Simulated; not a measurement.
BiOBr (P4/nmm), computed twice by G0W0.

The database entry behind the starting cell differs from later determinations by our own check (0.1 to 0.3 % short, probably kX units), so it need not match the best structure at ambient conditions.

```cif
data_structure
_symmetry_space_group_name_H-M 'P 1'
_symmetry_Int_Tables_number 1
_cell_length_a 3.9160
_cell_length_b 3.9160
_cell_length_c 8.0770
_cell_angle_alpha 90.000
_cell_angle_beta 90.000
_cell_angle_gamma 90.000
_cell_volume 123.86
loop_
_atom_site_label
_atom_site_type_symbol
_atom_site_fract_x
_atom_site_fract_y
_atom_site_fract_z
_atom_site_occupancy
Bi1 Bi 0.00000 0.50000 0.15400 1
Bi2 Bi 0.50000 0.00000 0.84600 1
Br3 Br 0.00000 0.50000 0.65300 1
Br4 Br 0.50000 0.00000 0.34700 1
O5 O 0.00000 0.00000 0.00000 1
O6 O 0.50000 0.50000 0.00000 1
```

The cell and positions come from the Crystallography Open Database and are kept as given unless a step says otherwise. Spin-orbit coupling is left out unless a run names it. PAW set soft_2, made with PBE.

The first (start PBE, 4×4×2 mesh, 795 empty bands, screening to 200 eV; 1 × NVIDIA H100 80GB HBM3 (shared by 3 runs) with 3 threads of AMD EPYC 7R13 (Zen 3), shared host) gave, on its mesh: starting gap 2.29 eV, G0W0 gap 3.26 eV, RPA ε∞ (mean) 6.47, 20 s.

The second gave: starting gap 2.29 eV, G0W0 gap 3.08 eV, RPA ε∞ (mean) 6.53, 6.4 s.

What was changed in the input? Choose among start, files, mesh, bands and cutoff, frequency model or another key.

Changed: empty bands from 795 to 281 and screening cutoff (eV) from 200.0 to 100.0. The starting gap stayed, which rules out the functional and points to the GW step. Other changes could give like numbers; this is the one that was made.

Limits: not at the basis limit; no spin-orbit coupling; coarse k mesh.

[Paths, hosts, dates, memory and timing lines, banners, echoed tables and standing remarks are left out of the program output.]

[Logs are printed without paths, hosts, clocks, repeated set-up lines and the standing remarks that a program may print on its own settings, such as how far it seeks lower states.]

[Runs of the session that timed out or met a known fault of the program may be left out.]

[Cells called generated may have been cut or substituted from an entry of the Crystallography Open Database or the Materials Project.]

[Hosts, paths, dates, database ids (printed as entryN), source tags and the programs' standing remarks are cut or masked in the printed files.]
